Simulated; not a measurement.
# MgI2: band edges against volume, part 2 of 4

How does the volume move the gap of MgI2?

DFT LDA, scalar-relativistic, plane waves, PAW.

So far: The starting structure; The cell as tabulated; Another volume, V/V0 1.06.

The database entry behind the starting cell has ideal inner coordinates that were not refined, so it need not match the best structure at ambient conditions.

## (4) Bands over the whole zone, band mesh 12×12×6, V/V0 1.06

Transport needs the bands over the whole zone. They are solved at fixed density on 12×12×6 points, with empty bands.

File input.yaml:

```yaml
crystal:
  lattice:
    - [4.1185589046, 0.0, 0.0]
    - [-2.0592794523, 3.5667766384, 0.0]
    - [0.0, 0.0, 7.3689294981]
  atoms:
    - { symbol: Mg, position: [0.0, 0.0, 0.0] }
    - { symbol: I, position: [0.3333333333, 0.6666666667, 0.224278884] }
    - { symbol: I, position: [0.6666666667, 0.3333333333, 0.775721116] }
kpoints:
  mp_grid: { grid: [6, 6, 4] }
  band_path:
    path:
      - [[0.0, 0.0, 0.0], [0.5, 0.0, 0.0], [0.33333333, 0.33333333, 0.0], [0.0, 0.0, 0.0], [0.0, 0.0, 0.5], [0.5, 0.0, 0.5], [0.33333333, 0.33333333, 0.5], [0.0, 0.0, 0.5]]
      - [[0.5, 0.0, 0.5], [0.5, 0.0, 0.0]]
      - [[0.33333333, 0.33333333, 0.5], [0.33333333, 0.33333333, 0.0]]
    npoints: 8
hamiltonian:
  xc: lda
scf:
  occupations: { method: gaussian, width: 0.01 }
  n_extra_bands: 9
output:
  eigenvalues: true
  boltztrap: { nscf_kmesh: [12, 12, 6] }
checkpoint:
  read: start.run
  write: ck
  compress: false
  write_wavefunctions: false
  write_every: 100000
```

Launch:

```bash
> dft run input.yaml --threads 4 --pin off --max-ram 8192MiB --backend cpu --events-out ev --progress --plain --runs-dir out
```

Numbers of over 12 decimals in the logs are rounded to 6 here.

Log:

```text
[...]
Crystal: 3 atoms, lattice volume = 108.249 Å³
Basis set: ecut = 420 eV, 2101 PW (Γ)
Bands: 31, of which v1, the nominal top of the filled ones, is band 22 counted from 1 (21 counted from 0)
Symmetry: 12 space group operations
[...]
k-points: 24 of 144
[...]
SCF iter   1: F=—  HF=-16616.491668 eV  |F-HF|=—  |Δ(HF+E_count)|=         —  Δρ=4.54e-7  dr2=2.62e-10  ethr=7.66e-7  ⟨swp⟩=3.9  Hψ=5840  notcnv=0
eigensolver tolerance schedule: the retry pair's looser diagonalisation over-reported the residual by 1286032.30 of it (diagonalisation noise at an unbounded share of the residual, at the tolerance the schedule requests for it); recorded, not acted on — ethr = c·dr2/N_el stays at c = 1.0e-1
[...]
SCF iter   2: F=—  HF=-16616.491668 eV  |F-HF|=—  |Δ(HF+E_count)|=   2.82e-7  Δρ=2.99e-7  dr2=1.14e-10  ethr=1.00e-12  ⟨swp⟩=7.4  Hψ=3407  notcnv=0
SCF iter   3: F=-16616.491668 eV  HF=-16616.491668 eV  |F-HF|=4.73e-11  |Δ(HF+E_count)|=  4.73e-11  Δρ=1.76e-7  dr2=3.84e-11  ethr=1.00e-12  ⟨swp⟩=2.0  Hψ=1656  notcnv=0
SCF 1 converged in 3 iterations: F = -16616.491668 eV  dr2 = 3.84e-11
[...]
NSCF: frozen V_eff on 75 k-points
[...]
SCF converged after 3 iterations
Free energy (F): -16616.491668 eV
[...]
Internal energy: -16616.491668 eV  (E = F + TS)
E sigma→0 (E₀):  -16616.491668 eV
Fermi energy:    5.729243 eV
[...]
--- Band table (eV; the first three rows and the last of 24) ---
  k-point 0: bands = [... 18 lower, 3.6541, 3.7405, 3.9868, 3.9868, 7.5914, 8.7461, 10.6955, 10.6955, ... 5 higher]
  k-point 1: bands = [... 18 lower, 3.6709, 3.6709, 3.9691, 3.9691, 8.0434, 8.7643, 10.6510, 10.6510, ... 5 higher]
  k-point 2: bands = [... 18 lower, 3.6899, 3.6899, 3.9492, 3.9492, 8.4753, 8.7630, 10.6101, 10.6101, ... 5 higher]
  k-point 23: bands = [... 18 lower, 1.3063, 1.8635, 3.3297, 3.3297, 8.6690, 9.8034, 9.8034, 11.2399, ... 5 higher]
```

Wall time 3.8 s (4 threads of Arm Neoverse V2, shared host); peak memory 0.49 GiB; 14 s of CPU time.

Reading the cycles: dr2 is the Hartree energy of the density residual (eV), the measure of convergence; HF is the Harris–Foulkes estimate of the energy, which meets the free energy F at convergence.

The electronic bands at the labelled points (eV, zero at the Fermi level of the run; v1 is the highest filled band, c1 the lowest empty one):

| point | v4 | v3 | v2 | v1 | c1 | c2 | c3 | c4 |
| --- | --- | --- | --- | --- | --- | --- | --- | --- |
| Γ | -2.08 | -1.99 | -1.74 | -1.74 | 1.86 | 3.02 | 4.97 | 4.97 |
| halfway | -3.23 | -2.63 | -2.07 | -1.94 | 2.73 | 3.53 | 4.66 | 5.28 |
| M | -3.40 | -3.03 | -2.55 | -2.19 | 1.82 | 3.52 | 3.78 | 5.45 |
| halfway | -3.67 | -3.38 | -2.71 | -2.54 | 2.30 | 4.27 | 4.57 | 5.24 |
| K | -4.25 | -3.72 | -2.75 | -2.75 | 2.32 | 5.41 | 5.41 | 5.87 |
| halfway | -3.69 | -2.66 | -2.43 | -2.06 | 3.05 | 4.13 | 4.81 | 5.08 |
| Γ | -2.08 | -1.99 | -1.74 | -1.74 | 1.86 | 3.02 | 4.97 | 4.97 |
| halfway | -2.06 | -2.06 | -1.76 | -1.76 | 2.31 | 3.04 | 4.92 | 4.92 |
| A | -2.04 | -2.04 | -1.78 | -1.78 | 2.75 | 3.03 | 4.88 | 4.88 |
| halfway | -2.98 | -2.58 | -2.56 | -2.02 | 2.65 | 3.80 | 4.54 | 5.46 |
| L | -3.01 | -2.96 | -2.51 | -2.29 | 1.74 | 3.45 | 3.79 | 4.31 |
| halfway | -3.73 | -3.30 | -2.49 | -2.36 | 2.42 | 3.89 | 4.26 | 5.11 |
| H | -4.42 | -3.87 | -2.40 | -2.40 | 2.94 | 4.07 | 4.07 | 5.51 |
| halfway | -3.36 | -2.64 | -2.54 | -2.30 | 2.98 | 3.94 | 4.91 | 5.20 |
| A | -2.04 | -2.04 | -1.78 | -1.78 | 2.75 | 3.03 | 4.88 | 4.88 |
| jump to L | -3.01 | -2.96 | -2.51 | -2.29 | 1.74 | 3.45 | 3.79 | 4.31 |
| halfway | -3.23 | -3.00 | -2.50 | -2.24 | 1.75 | 3.35 | 4.12 | 4.74 |
| M | -3.40 | -3.03 | -2.55 | -2.19 | 1.82 | 3.52 | 3.78 | 5.45 |
| jump to H | -4.42 | -3.87 | -2.40 | -2.40 | 2.94 | 4.07 | 4.07 | 5.51 |
| halfway | -4.34 | -3.79 | -2.57 | -2.57 | 2.60 | 4.57 | 4.57 | 5.79 |
| K | -4.25 | -3.72 | -2.75 | -2.75 | 2.32 | 5.41 | 5.41 | 5.87 |

On this path the gap is indirect, 3.48 eV, with the valence top at Γ and the conduction bottom between L and M. The least direct gap is 3.60 eV.

## (5) Effective masses, V/V0 1.06

Central differences along 13 directions give the curvature at each extremum. Two step lengths are used, which the caption names.

input.yaml, the sections that differ from step 4:

```yaml
kpoints:
  mp_grid: { grid: [6, 6, 4] }
output:
  eigenvalues: true
  eigenstates:
    kpoints:
      - [0.0, -0.512624719, 0.347392784]
      - [0.005243912, -0.515246675, 0.347392784]
      - [0.0, -0.508083358, 0.347392784]
      - [0.0, -0.512624719, 0.356775196]
      - [0.003708006, -0.511267494, 0.347392784]
      - [0.003708006, -0.517689949, 0.347392784]
      - [0.003708006, -0.514478722, 0.354027151]
      - [0.003708006, -0.514478722, 0.340758416]
      [... 151 more points cut here ...]
# crystal, hamiltonian, scf, checkpoint: as in step 4
```

Log:

```text
[...]
Crystal: 3 atoms, lattice volume = 108.249 Å³
Basis set: ecut = 420 eV, 2101 PW (Γ)
Bands: 31, of which v1, the nominal top of the filled ones, is band 22 counted from 1 (21 counted from 0)
Symmetry: 12 space group operations
[...]
k-points: 24 of 144
[...]
SCF iter   3: F=-16616.491668 eV  HF=-16616.491668 eV  |F-HF|=4.73e-11  |Δ(HF+E_count)|=  4.73e-11  Δρ=1.76e-7  dr2=3.84e-11  ethr=1.00e-12  ⟨swp⟩=2.0  Hψ=1656  notcnv=0
SCF 1 converged in 3 iterations: F = -16616.491668 eV  dr2 = 3.84e-11
[...]
SCF converged after 3 iterations
Free energy (F): -16616.491668 eV
[...]
Internal energy: -16616.491668 eV  (E = F + TS)
E sigma→0 (E₀):  -16616.491668 eV
Fermi energy:    5.729243 eV
[...]
--- Band table (eV; the first three rows and the last of 24) ---
  k-point 0: bands = [... 18 lower, 3.6541, 3.7405, 3.9868, 3.9868, 7.5914, 8.7461, 10.6955, 10.6955, ... 5 higher]
  k-point 1: bands = [... 18 lower, 3.6709, 3.6709, 3.9691, 3.9691, 8.0434, 8.7643, 10.6510, 10.6510, ... 5 higher]
  k-point 2: bands = [... 18 lower, 3.6899, 3.6899, 3.9492, 3.9492, 8.4753, 8.7630, 10.6101, 10.6101, ... 5 higher]
  k-point 23: bands = [... 18 lower, 1.3063, 1.8635, 3.3297, 3.3297, 8.6690, 9.8034, 9.8034, 11.2399, ... 5 higher]
```

It took 4.2 s on 4 threads; peak memory 0.56 GiB.

This step gave:

| Item | Value |
| --- | --- |
| gap | 3.475 eV |
| least direct gap at the extrema | 3.605 eV |

Principal masses from central differences at 0.008 and 0.03 1/Å; none where several bands meet, where no mass tensor could be fitted or where the gap at the point is too small for a parabola. Band extrema:

| band | point | k1 | k2 | k3 | valleys in the zone | degeneracy | E - E_VBM (eV) | direct gap there (eV) | m1 (m_e) | m2 (m_e) | m3 (m_e) | DOS mass of one valley (m_e) | conductivity mass (m_e) | non-parabolicity (1/eV) |
| --- | --- | --- | --- | --- | --- | --- | --- | --- | --- | --- | --- | --- | --- | --- |
| conduction | (0,0.49,0.35) | 0 | 0.4874 | 0.3474 | 6 | 1 | 3.475 | 3.998 | 0.259 | 0.654 | 2.29 | 0.729 | 0.515 | - |
| conduction | Γ | 0 | 0 | 0 | 1 | 1 | 3.605 | 3.605 | 0.223 | 0.223 | 0.294 | 0.244 | 0.242 | - |
| valence | Γ | 0 | 0 | 0 | 1 | 2 | 0 | 3.605 | - | - | - | - | - | - |

Cartesian directions of the cell; blank where a level close by bends the branch within the step. Directional masses, by row:

| band | point | branch from the edge | offset from the edge (eV) | m along 100 (m_e) | m along 010 (m_e) | m along 001 (m_e) | m along 110 (m_e) | m along 101 (m_e) | m along 011 (m_e) | m along 111 (m_e) |
| --- | --- | --- | --- | --- | --- | --- | --- | --- | --- | --- |
| conduction | (0,0.49,0.35) | 1 | 0 | 0.259 | 0.659 | 2.25 | 0.372 | 0.464 | 1.14 | 0.534 |
| conduction | Γ | 1 | 0 | 0.223 | 0.223 | 0.294 | 0.223 | 0.253 | 0.253 | 0.242 |
| valence | Γ | 1 | 0 | - | - | 8.41 | - | - | - | - |
| valence | Γ | 2 | 0 | 0.255 | 0.255 | 8.41 | 0.255 | 0.495 | 0.499 | 0.375 |

At V/V0 = 1.06 the gap is 3.48 eV, from Γ to k = (0, 0.49, 0.35).

## (6) Another volume, V/V0 1.03

The next volume of the series.

The cell differs from the one that the last finished run ended in (a 4.119 → 4.181 Å, b 4.119 → 4.181 Å, c 7.369 → 6.948 Å).

File input.yaml:

```yaml
crystal:
  lattice:
    - [4.1809926649, 0.0, 0.0]
    - [-2.0904963324, 3.6208458608, 0.0]
    - [0.0, 0.0, 6.9481232423]
  atoms:
    - { symbol: Mg, position: [0.0, 0.0, 0.0] }
    - { symbol: I, position: [0.3333333333, 0.6666666667, 0.2388216771] }
    - { symbol: I, position: [0.6666666667, 0.3333333333, 0.7611783229] }
kpoints:
  mp_grid: { grid: [6, 6, 4] }
hamiltonian:
  xc: lda
scf:
  occupations: { method: gaussian, width: 0.02 }
output:
  forces: true
  stress: true
  eigenvalues: true
relax:
  adjacent_minimum: "off"
  f_tol: 0.001
  max_steps: 60
  cell: { stress_tol: 0.02, fix: [volume] }
```

Log:

```text
[...]
Crystal: 3 atoms, lattice volume = 105.186 Å³
Basis set: ecut = 420 eV, 2033 PW (Γ)
Bands: 27, of which v1, the nominal top of the filled ones, is band 22 counted from 1 (21 counted from 0)
Symmetry: 12 space group operations
[...]
k-points: 24 of 144
[...]
--- Relaxed structure (5 steps of the walk, 5 accepted, 1 SCFs on fresh bases) ---
[...]
cell:  # Å, volume = 105.1858 Å³
    - [4.118517, -2.8436031834970755e-11, -1.1736661957440752e-18]
    - [-2.059258, 3.566740, 2.347332391544269e-18]
    - [-1.9504404879154632e-18, 3.3782620223705665e-18, 7.160522]
  atoms:
    - { symbol: Mg, position: [0, 0, 0] }
    - { symbol: I, position: [0.333333, 0.666667, 0.230900] }
    - { symbol: I, position: [0.666667, 0.333333, 0.769100] }
[key lines of the parts left out:]
SCF converged after 5 iterations
Free energy (F): -16616.507292 eV
Fermi energy:    6.041592 eV
P = ⅓ Tr σ = -0.8161 GPa (-8.161 kbar)
```

Wall time 4.8 s (4 threads); peak memory 0.48 GiB.

The steps of the relaxation:

| step | energy less that of the first step (eV) | largest force component (eV/Å) | pressure (GPa) | volume (Å³) |
| --- | --- | --- | --- | --- |
| 1 | 0.0000 | 0.1410 | -1.72 | 105.19 |
| 2 | -0.0080 | 0.0695 | -0.92 | 105.19 |
| 3 | -0.0116 | 0.0192 | -0.92 | 105.19 |
| 4 | -0.0125 | 0.0021 | -0.82 | 105.19 |
| 5 | -0.0125 | 0.0001 | -0.82 | 105.19 |
| 6* | -0.0125 | 0.0001 | -0.82 | 105.19 |

Relaxation steps marked * repeat the geometry before them on a plane-wave basis chosen anew for their cell, so energy and pressure can jump there.

Forces are held to the 12 operations that the run works with; a distortion that breaks them can't arise in this run.

| conventional cell, symmetrised | before | after | change |
| --- | --- | --- | --- |
| a (Å) | 4.181 | 4.119 | -1.5 % |
| b (Å) | 4.181 | 4.119 | -1.5 % |
| c (Å) | 6.948 | 7.161 | +3.1 % |
| volume (Å³/atom) | 35.06 | 35.06 | +0.0 % |

The atoms that moved most (Å, as changes of fractional coordinates times the final cell):

| atom | dx | dy | dz | length |
| --- | --- | --- | --- | --- |
| I2 | 0.000 | 0.000 | -0.057 | 0.057 |
| I3 | 0.000 | 0.000 | 0.057 | 0.057 |

Final coordinates:

```xyz
3
Lattice="4.1185 0.0000 0.0000 -2.0593 3.5667 0.0000 0.0000 0.0000 7.1605" Properties=species:S:1:pos:R:3 pbc="T T T"
Mg    0.0000    0.0000    0.0000
I     0.0000    2.3778    1.6534
I     2.0593    1.1889    5.5072
```

The relaxation ends with a largest force component of 1.1e-4 eV/Å.

## (7) Bands over the whole zone, band mesh 12×12×6, V/V0 1.03

File input.yaml:

```yaml
crystal:
  lattice:
    - [4.1185165219, 0.0, 0.0]
    - [-2.0592582609, 3.5667399339, 0.0]
    - [0.0, 0.0, 7.160522262]
  atoms:
    - { symbol: Mg, position: [0.0, 0.0, 0.0] }
    - { symbol: I, position: [0.3333333333, 0.6666666667, 0.2309003136] }
    - { symbol: I, position: [0.6666666667, 0.3333333333, 0.7690996864] }
kpoints:
  mp_grid: { grid: [6, 6, 4] }
  band_path:
    path:
      - [[0.0, 0.0, 0.0], [0.5, 0.0, 0.0], [0.33333333, 0.33333333, 0.0], [0.0, 0.0, 0.0], [0.0, 0.0, 0.5], [0.5, 0.0, 0.5], [0.33333333, 0.33333333, 0.5], [0.0, 0.0, 0.5]]
      - [[0.5, 0.0, 0.5], [0.5, 0.0, 0.0]]
      - [[0.33333333, 0.33333333, 0.5], [0.33333333, 0.33333333, 0.0]]
    npoints: 8
hamiltonian:
  xc: lda
scf:
  occupations: { method: gaussian, width: 0.01 }
  n_extra_bands: 9
output:
  eigenvalues: true
  boltztrap: { nscf_kmesh: [12, 12, 6] }
checkpoint:
  read: start.run
  write: ck
  compress: false
  write_wavefunctions: false
  write_every: 100000
```

Log:

```text
[...]
Crystal: 3 atoms, lattice volume = 105.186 Å³
Basis set: ecut = 420 eV, 2027 PW (Γ)
Bands: 31, of which v1, the nominal top of the filled ones, is band 22 counted from 1 (21 counted from 0)
Symmetry: 12 space group operations
[...]
k-points: 24 of 144
[...]
--- Band table (eV; the first three rows and the last of 24) ---
  k-point 0: bands = [... 18 lower, 3.9513, 4.1617, 4.3018, 4.3018, 7.9023, 9.0427, 11.0158, 11.0158, ... 5 higher]
  k-point 1: bands = [... 18 lower, 3.9758, 3.9758, 4.2761, 4.2761, 8.3938, 9.0719, 10.9544, 10.9544, ... 5 higher]
  k-point 2: bands = [... 18 lower, 4.0054, 4.0054, 4.2452, 4.2452, 8.8435, 9.0813, 10.8994, 10.8994, ... 5 higher]
  k-point 23: bands = [... 18 lower, 1.5756, 2.1387, 3.6904, 3.6904, 9.0393, 10.0658, 10.0658, 11.5237, ... 5 higher]
[key lines of the parts left out:]
SCF converged after 3 iterations
Free energy (F): -16616.507292 eV
Fermi energy:    6.041638 eV
```

It took 3.7 s on 4 threads; peak memory 0.49 GiB.

The electronic bands at the labelled points (eV, zero at the Fermi level of the run; v1 is the highest filled band, c1 the lowest empty one):

| point | v4 | v3 | v2 | v1 | c1 | c2 | c3 | c4 |
| --- | --- | --- | --- | --- | --- | --- | --- | --- |
| Γ | -2.09 | -1.88 | -1.74 | -1.74 | 1.86 | 3.00 | 4.97 | 4.97 |
| halfway | -3.25 | -2.65 | -2.02 | -1.93 | 2.73 | 3.57 | 4.64 | 5.35 |
| M | -3.48 | -3.05 | -2.57 | -2.18 | 1.82 | 3.52 | 3.75 | 5.38 |
| halfway | -3.68 | -3.41 | -2.73 | -2.58 | 2.28 | 4.22 | 4.58 | 5.28 |
| K | -4.22 | -3.70 | -2.82 | -2.82 | 2.25 | 5.52 | 5.52 | 5.86 |
| halfway | -3.75 | -2.68 | -2.42 | -2.03 | 3.04 | 4.20 | 4.81 | 5.12 |
| Γ | -2.09 | -1.88 | -1.74 | -1.74 | 1.86 | 3.00 | 4.97 | 4.97 |
| halfway | -2.07 | -2.07 | -1.77 | -1.77 | 2.35 | 3.03 | 4.91 | 4.91 |
| A | -2.04 | -2.04 | -1.80 | -1.80 | 2.80 | 3.04 | 4.86 | 4.86 |
| halfway | -2.94 | -2.60 | -2.57 | -2.04 | 2.62 | 3.83 | 4.60 | 5.47 |
| L | -2.96 | -2.95 | -2.51 | -2.32 | 1.74 | 3.41 | 3.81 | 4.29 |
| halfway | -3.74 | -3.31 | -2.45 | -2.34 | 2.43 | 3.84 | 4.27 | 5.12 |
| H | -4.47 | -3.90 | -2.35 | -2.35 | 3.00 | 4.02 | 4.02 | 5.48 |
| halfway | -3.32 | -2.68 | -2.52 | -2.32 | 2.96 | 3.99 | 4.91 | 5.22 |
| A | -2.04 | -2.04 | -1.80 | -1.80 | 2.80 | 3.04 | 4.86 | 4.86 |
| jump to L | -2.96 | -2.95 | -2.51 | -2.32 | 1.74 | 3.41 | 3.81 | 4.29 |
| halfway | -3.26 | -3.00 | -2.49 | -2.24 | 1.74 | 3.30 | 4.19 | 4.79 |
| M | -3.48 | -3.05 | -2.57 | -2.18 | 1.82 | 3.52 | 3.75 | 5.38 |
| jump to H | -4.47 | -3.90 | -2.35 | -2.35 | 3.00 | 4.02 | 4.02 | 5.48 |
| halfway | -4.36 | -3.80 | -2.58 | -2.58 | 2.57 | 4.58 | 4.58 | 5.79 |
| K | -4.22 | -3.70 | -2.82 | -2.82 | 2.25 | 5.52 | 5.52 | 5.86 |

The path shows an indirect gap of 3.47 eV (valence top at Γ, conduction bottom between L and M). The least direct gap is 3.60 eV.

## (8) Effective masses, V/V0 1.03

input.yaml, the sections that differ from step 7:

```yaml
kpoints:
  mp_grid: { grid: [6, 6, 4] }
output:
  eigenvalues: true
  eigenstates:
    kpoints:
      - [0.0, -0.518690747, 0.332402278]
      - [0.005243858, -0.521312676, 0.332402278]
      - [0.0, -0.514149433, 0.332402278]
      - [0.0, -0.518690747, 0.341519338]
      - [0.003707968, -0.517333537, 0.332402278]
      - [0.003707968, -0.523755925, 0.332402278]
      - [0.003707968, -0.520544731, 0.338849013]
      - [0.003707968, -0.520544731, 0.325955543]
      [... 204 more points cut here ...]
# crystal, hamiltonian, scf, checkpoint: as in step 7
```

Log:

```text
[...]
Crystal: 3 atoms, lattice volume = 105.186 Å³
Basis set: ecut = 420 eV, 2027 PW (Γ)
Bands: 31, of which v1, the nominal top of the filled ones, is band 22 counted from 1 (21 counted from 0)
Symmetry: 12 space group operations
[...]
k-points: 24 of 144
[...]
--- Band table (eV; the first three rows and the last of 24) ---
  k-point 0: bands = [... 18 lower, 3.9513, 4.1617, 4.3018, 4.3018, 7.9023, 9.0427, 11.0158, 11.0158, ... 5 higher]
  k-point 1: bands = [... 18 lower, 3.9758, 3.9758, 4.2761, 4.2761, 8.3938, 9.0719, 10.9544, 10.9544, ... 5 higher]
  k-point 2: bands = [... 18 lower, 4.0054, 4.0054, 4.2452, 4.2452, 8.8435, 9.0813, 10.8994, 10.8994, ... 5 higher]
  k-point 23: bands = [... 18 lower, 1.5756, 2.1387, 3.6904, 3.6904, 9.0393, 10.0658, 10.0658, 11.5237, ... 5 higher]
[key lines of the parts left out:]
SCF converged after 3 iterations
Free energy (F): -16616.507292 eV
Fermi energy:    6.041638 eV
```

Wall time 5.1 s (4 threads); peak memory 0.62 GiB; 19 s of CPU time.

Principal masses from central differences at 0.008 and 0.03 1/Å; none where several bands meet, where no mass tensor could be fitted or where the gap at the point is too small for a parabola. Band extrema:

| band | point | k1 | k2 | k3 | valleys in the zone | degeneracy | E - E_VBM (eV) | direct gap there (eV) | m1 (m_e) | m2 (m_e) | m3 (m_e) | DOS mass of one valley (m_e) | conductivity mass (m_e) | non-parabolicity (1/eV) |
| --- | --- | --- | --- | --- | --- | --- | --- | --- | --- | --- | --- | --- | --- | --- |
| conduction | (0,0.48,0.33) | 0 | 0.4813 | 0.3324 | 6 | 1 | 3.459 | 3.997 | 0.259 | 0.652 | 1.47 | 0.628 | 0.494 | - |
| conduction | Γ | 0 | 0 | 0 | 1 | 1 | 3.6 | 3.6 | 0.216 | 0.216 | 0.278 | 0.235 | 0.234 | - |
| conduction | K | 0.3333 | 0.3333 | 0 | 2 | 1 | 3.986 | 5.066 | 0.501 | 1 | 1 | 0.795 | 0.751 | - |
| valence | Γ | 0 | 0 | 0 | 1 | 2 | 0 | 3.6 | - | - | - | - | - | - |

At V/V0 = 1.03 the gap is 3.46 eV, from Γ to k = (0, 0.48, 0.33), against 3.48 eV (Γ to k = (0, 0.49, 0.35)) at 1.06.

(Continued in part 3 of 4.)

[Launcher and loader lines and one remark on files are left out of these logs.]

[Logs are printed without paths, hosts, clocks, repeated set-up lines and the standing remarks that a program may print on its own settings, such as how far it seeks lower states.]

[Hosts, paths, dates, database ids (printed as entryN), source tags and the programs' standing remarks are cut or masked in the printed files.]
